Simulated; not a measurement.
**Na_i (8-fold void) (−1) in a 54-atom cell of NaI (Fm-3m)**

One charge state (−1) of a self-interstitial in NaI (Fm-3m), run in a cell of 54 host atoms with 1 Na put in.

Method: plane-wave PAW DFT, PBEsol; relaxation and single points of a defect supercell at fixed charge in a uniform background.

## (1) Set-up

The cell holds 55 atoms: 28 Na and 27 I. Its edges and angles: a = 13.582 Å, b = 13.582 Å, c = 13.582 Å, α = 60.0°, β = 60.0°, γ = 60.0°. It derives from NaI (space group Fm-3m). Nearest the centre at fractional (0.750, 0.083, 0.750): Na55 at 0.00 Å, I54 at 2.77 Å, Na41 at 2.77 Å, Na5 at 2.77 Å, I24 at 2.77 Å, I40 at 2.77 Å, Na37 at 2.77 Å, I42 at 2.77 Å. The cell carries charge −1.

As a file:

```xyz
55
Lattice="0.0000 9.6039 9.6039 9.6039 0.0000 9.6039 9.6039 9.6039 0.0000" Properties=species:S:1:pos:R:3 pbc="T T T"
Na    0.0000    0.0000    0.0000
I     3.2013    3.2013    3.2013
Na    3.2013    3.2013    0.0000
I     6.4026    6.4026    3.2013
Na    6.4026    6.4026    0.0000
I     9.6039    9.6039    3.2013
Na    3.2013    0.0000    3.2013
I     6.4026    3.2013    6.4026
Na    6.4026    3.2013    3.2013
I     9.6039    6.4026    6.4026
Na    9.6039    6.4026    3.2013
I    12.8052    9.6039    6.4026
Na    6.4026    0.0000    6.4026
I     9.6039    3.2013    9.6039
Na    9.6039    3.2013    6.4026
I    12.8052    6.4026    9.6039
Na   12.8052    6.4026    6.4026
I    16.0065    9.6039    9.6039
Na    0.0000    3.2013    3.2013
I     3.2013    6.4026    6.4026
Na    3.2013    6.4026    3.2013
I     6.4026    9.6039    6.4026
Na    6.4026    9.6039    3.2013
I     9.6039   12.8052    6.4026
Na    3.2013    3.2013    6.4026
I     6.4026    6.4026    9.6039
Na    6.4026    6.4026    6.4026
I     9.6039    9.6039    9.6039
Na    9.6039    9.6039    6.4026
I    12.8052   12.8052    9.6039
Na    6.4026    3.2013    9.6039
I     9.6039    6.4026   12.8052
Na    9.6039    6.4026    9.6039
I    12.8052    9.6039   12.8052
Na   12.8052    9.6039    9.6039
I    16.0065   12.8052   12.8052
Na    0.0000    6.4026    6.4026
I     3.2013    9.6039    9.6039
Na    3.2013    9.6039    6.4026
I     6.4026   12.8052    9.6039
Na    6.4026   12.8052    6.4026
I     9.6039   16.0065    9.6039
Na    3.2013    6.4026    9.6039
I     6.4026    9.6039   12.8052
Na    6.4026    9.6039    9.6039
I     9.6039   12.8052   12.8052
Na    9.6039   12.8052    9.6039
I    12.8052   16.0065   12.8052
Na    6.4026    6.4026   12.8052
I     9.6039    9.6039   16.0065
Na    9.6039    9.6039   12.8052
I    12.8052   12.8052   16.0065
Na   12.8052   12.8052   12.8052
I    16.0065   16.0065   16.0065
Na    8.0033   14.4059    8.0033
```

Known beforehand: the electronic dielectric constant, 3.48, and the static one, 7.34, from a response run on this crystal (DFPT, PBEsol) at that run's own cell.

The cell's shortest repeat is 13.6 Å.

## (2) Relaxation, PBEsol

Each atom starts 0.05 Å or so off its site in a random direction: a symmetric start keeps its symmetry, and would miss off-centre moves and Jahn–Teller distortions. Forces are taken at one point at (¼, ¼, ¼). The cell holds 1 electron more than the neutral one, with a uniform background that keeps it neutral on the whole.

qm1.relax/input.yaml

```yaml
crystal:
  lattice:
    - [0.0, 3.20130261, 3.20130261]
    - [3.20130261, 0.0, 3.20130261]
    - [3.20130261, 3.20130261, 0.0]
  atoms:
    - { symbol: Na, position: [0.0, 0.0, 0.0] }
    - { symbol: I, position: [0.5, 0.5, 0.5] }
  supercell: [3, 3, 3]
  defects: [{ interstitial: { symbol: Na, position: [0.75, 0.083333, 0.75] } }]
total_charge: -1
basis:
  ecutwfc: 420
  xc_grid: 2
hamiltonian:
  xc: pbesol
  pseudopotentials: { kind: paw, paw: { folder: soft_1 }, xc_functional: pbe }
kpoints:
  mp_grid: { grid: [1, 1, 1], shift: [0.25, 0.25, 0.25] }
scf:
  occupations: { method: fixed }
  max_iter: 100
output:
  forces: true
  charged_corrections: { epsilon: 3.48, static_epsilon: 7.34 }
relax:
  f_tol: 0.02
  max_steps: 80
  random_displacement: { amplitude: 0.05, seed: 5499 }
checkpoint:
  write: "../qm1.relax.run"
  compress: false
  write_wavefunctions: true
  write_every: 100000
```

On the command line:

```
dft run input.yaml --threads 4 --pin off --max-ram 15073MiB --backend cpu --events-out ev --progress --plain --runs-dir out
```

Numbers of over 12 decimals in the logs are rounded to 6 here.

What it wrote:

```text
[... repeated set-up lines and file paths are left out, and long positions are rounded to six places ...]
Engine: dft, aarch64-unknown-linux-gnu
Pseudopotentials: kind: paw
Pseudopotential: Na, paw, valence charge 9, recommended cutoff 420 eV (normal), soft_1/Na.paw
Pseudopotential: I, paw, valence charge 17, recommended cutoff 420 eV (normal), soft_1/I.paw
Functional definition: PBEsol
  exchange = pbesol_x
  correlation = pbesol_c
Crystal: 55 atoms, lattice volume = 1771.634 Å³
Basis set: ecut = 420 eV, 34621 PW (Γ), exchange–correlation on 192×192×192 points (8 copies of the dense FFT grid, shifted against one another)
Bands: 428, of which v1, the nominal top of the filled ones, is band 356 counted from 1 (355 counted from 0)
Symmetry: 1 space group operations
k-points: 1
Non-local potential: Na, projectors of the file, l = 0: 3, l = 1: 2, l = 2: 1
Non-local potential: I, projectors of the file, l = 0: 2, l = 1: 2, l = 2: 2, l = 3: 1
PAW form: soft (Blöchl's): semilocal exchange-correlation on the pseudo side does not see the compensation charge
PAW frozen core: Na, regenerated for the run's functional, and the local potential with it (the file was generated under x = pbe(κ = 0.804, μ = 0.219515), c = pbe(β = 0.066725))
PAW frozen core: I, regenerated for the run's functional, and the local potential with it (the file was generated under x = pbe(κ = 0.804, μ = 0.219515), c = pbe(β = 0.066725))
PAW one-centre angular grid: Na, 110 points (default); XC on 64 Gauss nodes
PAW one-centre angular grid: I, 590 points (default); XC on 64 Gauss nodes
Initial density: superposition of atomic densities (chi_scale 0.1, normalization cell, long waves kept (reshape's long-wave potential 0.21 eV rms))
Initial wavefunctions: pseudopotential atomic-orbital guess
Functional: x = pbesol(κ = 0.804, μ = 0.123457), c = pbesol(β = 0.046)
SCF iter   1: F=—  HF=-242091.327534 eV  |F-HF|=—  |Δ(HF+E_count)|=         —  Δρ=6.14e-2  dr2=7.66e1  ethr=3.10e-3  ⟨swp⟩=6.0  Hψ=1233  notcnv=0  defer=69
preconditioner: auto → Resta (q_TF=auto, 2.344 Å⁻¹)  ε∞=3.8  [insulator: Δε(μ)=0.357 eV  Ē_g=6.793 eV  n_scr=386 (ndim 8)  ℏωp=11.3 eV  f_vac=0.004  ε∞_Penn≈3.8]
SCF iter   2: F=—  HF=-242061.904092 eV  |F-HF|=—  |Δ(HF+E_count)|=    2.94e1  Δρ=2.14e-2  dr2=1.26e1  ethr=3.10e-3  ⟨swp⟩=5.0  Hψ=845  notcnv=0  defer=68
SCF iter   3: F=—  HF=-242056.815791 eV  |F-HF|=—  |Δ(HF+E_count)|=    5.09e0  Δρ=5.97e-3  dr2=9.92e-1  ethr=1.77e-3  ⟨swp⟩=3.0  Hψ=673  notcnv=0  defer=68
SCF iter   4: F=—  HF=-242056.498901 eV  |F-HF|=—  |Δ(HF+E_count)|=   3.17e-1  Δρ=1.45e-3  dr2=6.92e-2  ethr=1.39e-4  ⟨swp⟩=5.0  Hψ=807  notcnv=0  defer=70
SCF iter   5: F=—  HF=-242056.492012 eV  |F-HF|=—  |Δ(HF+E_count)|=   6.89e-3  Δρ=5.42e-4  dr2=6.43e-3  ethr=9.71e-6  ⟨swp⟩=4.0  Hψ=809  notcnv=0  defer=70
SCF iter   6: F=—  HF=-242056.490544 eV  |F-HF|=—  |Δ(HF+E_count)|=   1.47e-3  Δρ=1.34e-4  dr2=4.39e-4  ethr=9.03e-7  ⟨swp⟩=3.0  Hψ=721  notcnv=0  defer=70
SCF iter   7: F=—  HF=-242056.491067 eV  |F-HF|=—  |Δ(HF+E_count)|=   5.23e-4  Δρ=3.18e-5  dr2=1.96e-5  ethr=6.17e-8  ⟨swp⟩=2.0  Hψ=716  notcnv=0  defer=70
SCF iter   8: F=-242056.491090 eV  HF=-242056.491089 eV  |F-HF|=8.07e-7  |Δ(HF+E_count)|=   2.23e-5  Δρ=1.36e-5  dr2=2.43e-6  ethr=1.40e-9  ⟨swp⟩=5.0  Hψ=1338  notcnv=0
SCF 1 converged in 8 iterations: F = -242056.491090 eV  dr2 = 2.43e-6
  greatest PAW one-centre occupation: 0.999 electrons in one spin orbital (limit 2), on the Na atom at site 54 (counted from 0), in its partial waves of l = 0
relax step   1: F+E_penalty+E_count = -242056.49108974 eV  Δ(F+E_penalty+E_count) = +0.000e0 eV  max|allowed force component| = 5.563e-1 eV/Å  Δτ_max = 0.0000 Å  (8 SCF iters, dr2 threshold 1.00e-5 eV, accepted)
[... the SCF cycles and remarks between the steps are left out from here to the last step ...]
relax step   2: F+E_penalty+E_count = -242057.15667061 eV  Δ(F+E_penalty+E_count) = -6.656e-1 eV  max|allowed force component| = 2.750e-1 eV/Å  Δτ_max = 0.1634 Å  (6 SCF iters, dr2 threshold 1.93e-5 eV, accepted)
relax step   3: F+E_penalty+E_count = -242057.37457360 eV  Δ(F+E_penalty+E_count) = -2.179e-1 eV  max|allowed force component| = 6.307e-2 eV/Å  Δτ_max = 0.1970 Å  (6 SCF iters, dr2 threshold 4.73e-6 eV, accepted)
SCF iter   1: F=—  HF=-242057.468063 eV  |F-HF|=—  |Δ(HF+E_count)|=         —  Δρ=3.30e-3  dr2=1.78e-1  ethr=2.33e-4  ⟨swp⟩=6.0  Hψ=898  notcnv=0  defer=70
SCF iter   2: F=—  HF=-242057.412536 eV  |F-HF|=—  |Δ(HF+E_count)|=   5.55e-2  Δρ=1.69e-3  dr2=3.79e-2  ethr=2.49e-5  ⟨swp⟩=3.0  Hψ=674  notcnv=0  defer=70
SCF iter   3: F=—  HF=-242057.396097 eV  |F-HF|=—  |Δ(HF+E_count)|=   1.64e-2  Δρ=2.05e-4  dr2=7.66e-4  ethr=5.32e-6  ⟨swp⟩=4.0  Hψ=724  notcnv=0  defer=70
SCF iter   4: F=—  HF=-242057.395880 eV  |F-HF|=—  |Δ(HF+E_count)|=   2.16e-4  Δρ=5.17e-5  dr2=4.89e-5  ethr=1.08e-7  ⟨swp⟩=3.0  Hψ=717  notcnv=0  defer=70
SCF iter   5: F=—  HF=-242057.394496 eV  |F-HF|=—  |Δ(HF+E_count)|=   1.38e-3  Δρ=1.38e-5  dr2=3.96e-6  ethr=6.87e-9  ⟨swp⟩=2.0  Hψ=783  notcnv=0  defer=70
SCF iter   6: F=—  HF=-242057.394496 eV  |F-HF|=—  |Δ(HF+E_count)|=   8.57e-8  Δρ=3.81e-6  dr2=3.13e-7  ethr=5.56e-10  ⟨swp⟩=2.0  Hψ=717  notcnv=0  defer=70
SCF iter   7: F=-242057.394497 eV  HF=-242057.394497 eV  |F-HF|=3.61e-9  |Δ(HF+E_count)|=   1.95e-7  Δρ=1.05e-6  dr2=2.50e-8  ethr=1.40e-11  ⟨swp⟩=5.0  Hψ=1338  notcnv=0
SCF 4 converged in 7 iterations: F = -242057.394497 eV  dr2 = 2.50e-8
relax step   4: F+E_penalty+E_count = -242057.39449665 eV  Δ(F+E_penalty+E_count) = -1.992e-2 eV  max|allowed force component| = 5.116e-3 eV/Å  Δτ_max = 0.0860 Å  (7 SCF iters, accepted)
NSCF: frozen V_eff on 1 k-points
the band table was solved once a step of the walk had ended and its energy, with any forces and stress, was formed, with the checks that follow a solve (1919 applications of the Hamiltonian). They found nothing against the state; [...]
SCF converged after 7 iterations
Free energy (F): -242057.394497 eV
Harris-Foulkes:  -242057.394497 eV  (|F-HF|=3.61e-9)
Internal energy: -242057.394497 eV  (E = F + TS)
E sigma→0 (E₀):  -242057.394497 eV
Fermi energy:    7.102879 eV
--- Per-component energies (eV) ---
  E_band       = -16519.586766
  E_kinetic    = 7509.057266
  E_local      = -99567.955422  (includes V_loc(G=0)·N_el)
  E_nonlocal   = 11014.354038
  E_hartree    = 40268.714909
  E_xc         = -3930.617505
  E_vxc        = -4335.551505  (∫ρ·V_xc dr)
  E_paw        = -134973.739292  (= ΣΔE_a)
  E_vpaw       = -11676.849882  (= ΣTr[D̂ρ^β])
  E_aug_tail   = -0.065992  (compensation charges beyond the density's cutoff)
  E_ewald      = -62389.801592
  E_core_change = 12.659095  (= ΣΔE_core)
  E_smearing   = -0.000000  (= −TS)
  E_closure    = 0.000000  (closes the sum)
  E_deformation_potential = -10.636463  (in the stress; not in F)
  Σ components = -242057.394497   (vs F -242057.394497, Δ=0.00e0)
--- Forces (eV/Å), atoms counted from 1 ---
  atom   1  Na     0.00142300    -0.00278269     0.00035377
  atom   2  I      0.00040189     0.00006468    -0.00000506
  [... 2 atoms left out ...]
  atom   5  Na     0.00202140    -0.00261236    -0.00179994
  [... 18 atoms left out ...]
  atom  24  I     -0.00347944     0.00046032     0.00164219
  [... 11 atoms left out ...]
  atom  36  I     -0.00142899    -0.00131677    -0.00112562
  atom  37  Na    -0.00208298     0.00028758     0.00208866
  [... 2 atoms left out ...]
  atom  40  I      0.00356155     0.00318383    -0.00511571
  atom  41  Na     0.00066355     0.00136354     0.00262650
  atom  42  I     -0.00207608    -0.00230640    -0.00309648
  [... 4 atoms left out ...]
  atom  47  Na    -0.00243229     0.00095187     0.00001231
  [... 6 atoms left out ...]
  atom  54  I      0.00285349    -0.00443222     0.00232769
  atom  55  Na     0.00068984     0.00029849    -0.00044730
  max |Σ_I F_I| component: 1.01e-5 eV/Å
--- Charged-cell corrections in eV (Makov–Payne, q = -1.000 e, ε = 7.340) ---
  F (periodic)     = -242057.394497  (uncorrected; the corrections below are reported, never added to it)
  E_corr1          = +0.234139  (monopole, q²α_M/2εL)
  F Makov-Payne    = -242057.160358  (F + E_corr1; no measured alignment; for a localised charge, not one spread in a band: unchecked)
  no potential alignment in this run, which stands beside a crystal: run the host's input off dft write-host-input, and read the two finished runs by dft place-levels (neither reads a slab, a wire or a sheet, whose cell leaves a vacuum)
--- Band table (eV) ---
  k-point 0: bands = ["-46.9944", "-46.9582", "-46.9573", "-46.9564", [... 420 left out ...] "11.2449", "11.2476", "11.2478", "11.2877"]
--- Relaxed structure (4 steps of the walk, 4 accepted, 0 SCFs on fresh bases) ---
  F+E_penalty+E_count = -242057.39449665 eV   max|allowed force component| = 5.116e-3 eV/Å
  atoms:
    - { symbol: Na, position: [0.002978, -0.001977, 0.002522] }
    - { symbol: I, position: [0.167287, 0.166361, 0.166610] }
    [... 2 atoms left out ...]
    - { symbol: Na, position: [0.038076, -0.012845, 0.653772] }
    [... 18 atoms left out ...]
    - { symbol: I, position: [0.488221, 0.170796, 0.837702] }
    [... 11 atoms left out ...]
    - { symbol: I, position: [0.496404, 0.829470, 0.837625] }
    - { symbol: Na, position: [0.654077, -0.012562, 0.037009] }
    [... 2 atoms left out ...]
    - { symbol: I, position: [0.838249, 0.171223, 0.486843] }
    - { symbol: Na, position: [0.654364, -0.012681, 0.654176] }
    - { symbol: I, position: [0.837599, 0.170678, 0.837156] }
    [... 4 atoms left out ...]
    - { symbol: Na, position: [0.654079, 0.370587, 0.654227] }
    [... 6 atoms left out ...]
    - { symbol: I, position: [0.838139, 0.820585, 0.837628] }
    - { symbol: Na, position: [0.750752, 0.083000, 0.749194] }
```

Run time: 2.1 min. Hardware: 4 threads of Arm Neoverse V2, shared host; peak memory 4.1 GiB; 8.2 min of CPU time.

The steps of the relaxation:

| step | energy less that of the first step (eV) | largest force component (eV/Å) |
| --- | --- | --- |
| 1 | 0.0000 | 0.5563 |
| 2 | -0.6656 | 0.2750 |
| 3 | -0.8835 | 0.0631 |
| 4 | -0.9034 | 0.0051 |

The atoms that moved most (Å, from the sites as typed, ahead of the random displacement, the mean shift of all atoms taken out):

| atom | dx | dy | dz | length |
| --- | --- | --- | --- | --- |
| Na5 | -0.244 | 0.241 | 0.241 | 0.419 |
| Na41 | -0.239 | -0.239 | -0.241 | 0.415 |
| Na47 | 0.241 | -0.241 | 0.235 | 0.414 |
| Na37 | 0.238 | 0.234 | -0.243 | 0.413 |
| I40 | -0.080 | -0.080 | 0.089 | 0.144 |
| I54 | -0.078 | 0.087 | -0.078 | 0.140 |
| I42 | 0.078 | 0.077 | 0.078 | 0.135 |
| I24 | 0.085 | -0.072 | -0.075 | 0.134 |

The largest force component ends at 0.0051 eV/Å, within the tolerance of 0.02 eV/Å. The energy fell by 0.90 eV, counted from the randomly displaced start.

Neighbours of Na55 at the end:

| atom | distance (Å) |
| --- | --- |
| I40 | 2.909 |
| I54 | 2.910 |
| I42 | 2.911 |
| I24 | 2.911 |
| Na41 | 3.184 |
| Na5 | 3.186 |
| Na47 | 3.189 |
| Na37 | 3.192 |

(Continued in part 2 of 2.)

[Logs are printed without paths, hosts, clocks, repeated set-up lines and the standing remarks that a program may print on its own settings, such as how far it seeks lower states.]

[Hosts, paths, dates, database ids (printed as entryN), source tags and the programs' standing remarks are cut or masked in the printed files.]

[A defect's name tells the site on which it was built; relaxed atoms can leave that site.]

[For some hosts the program warned that the k-mesh of the response run may be too coarse for force constants and the static dielectric constant; such warnings are not shown here.]
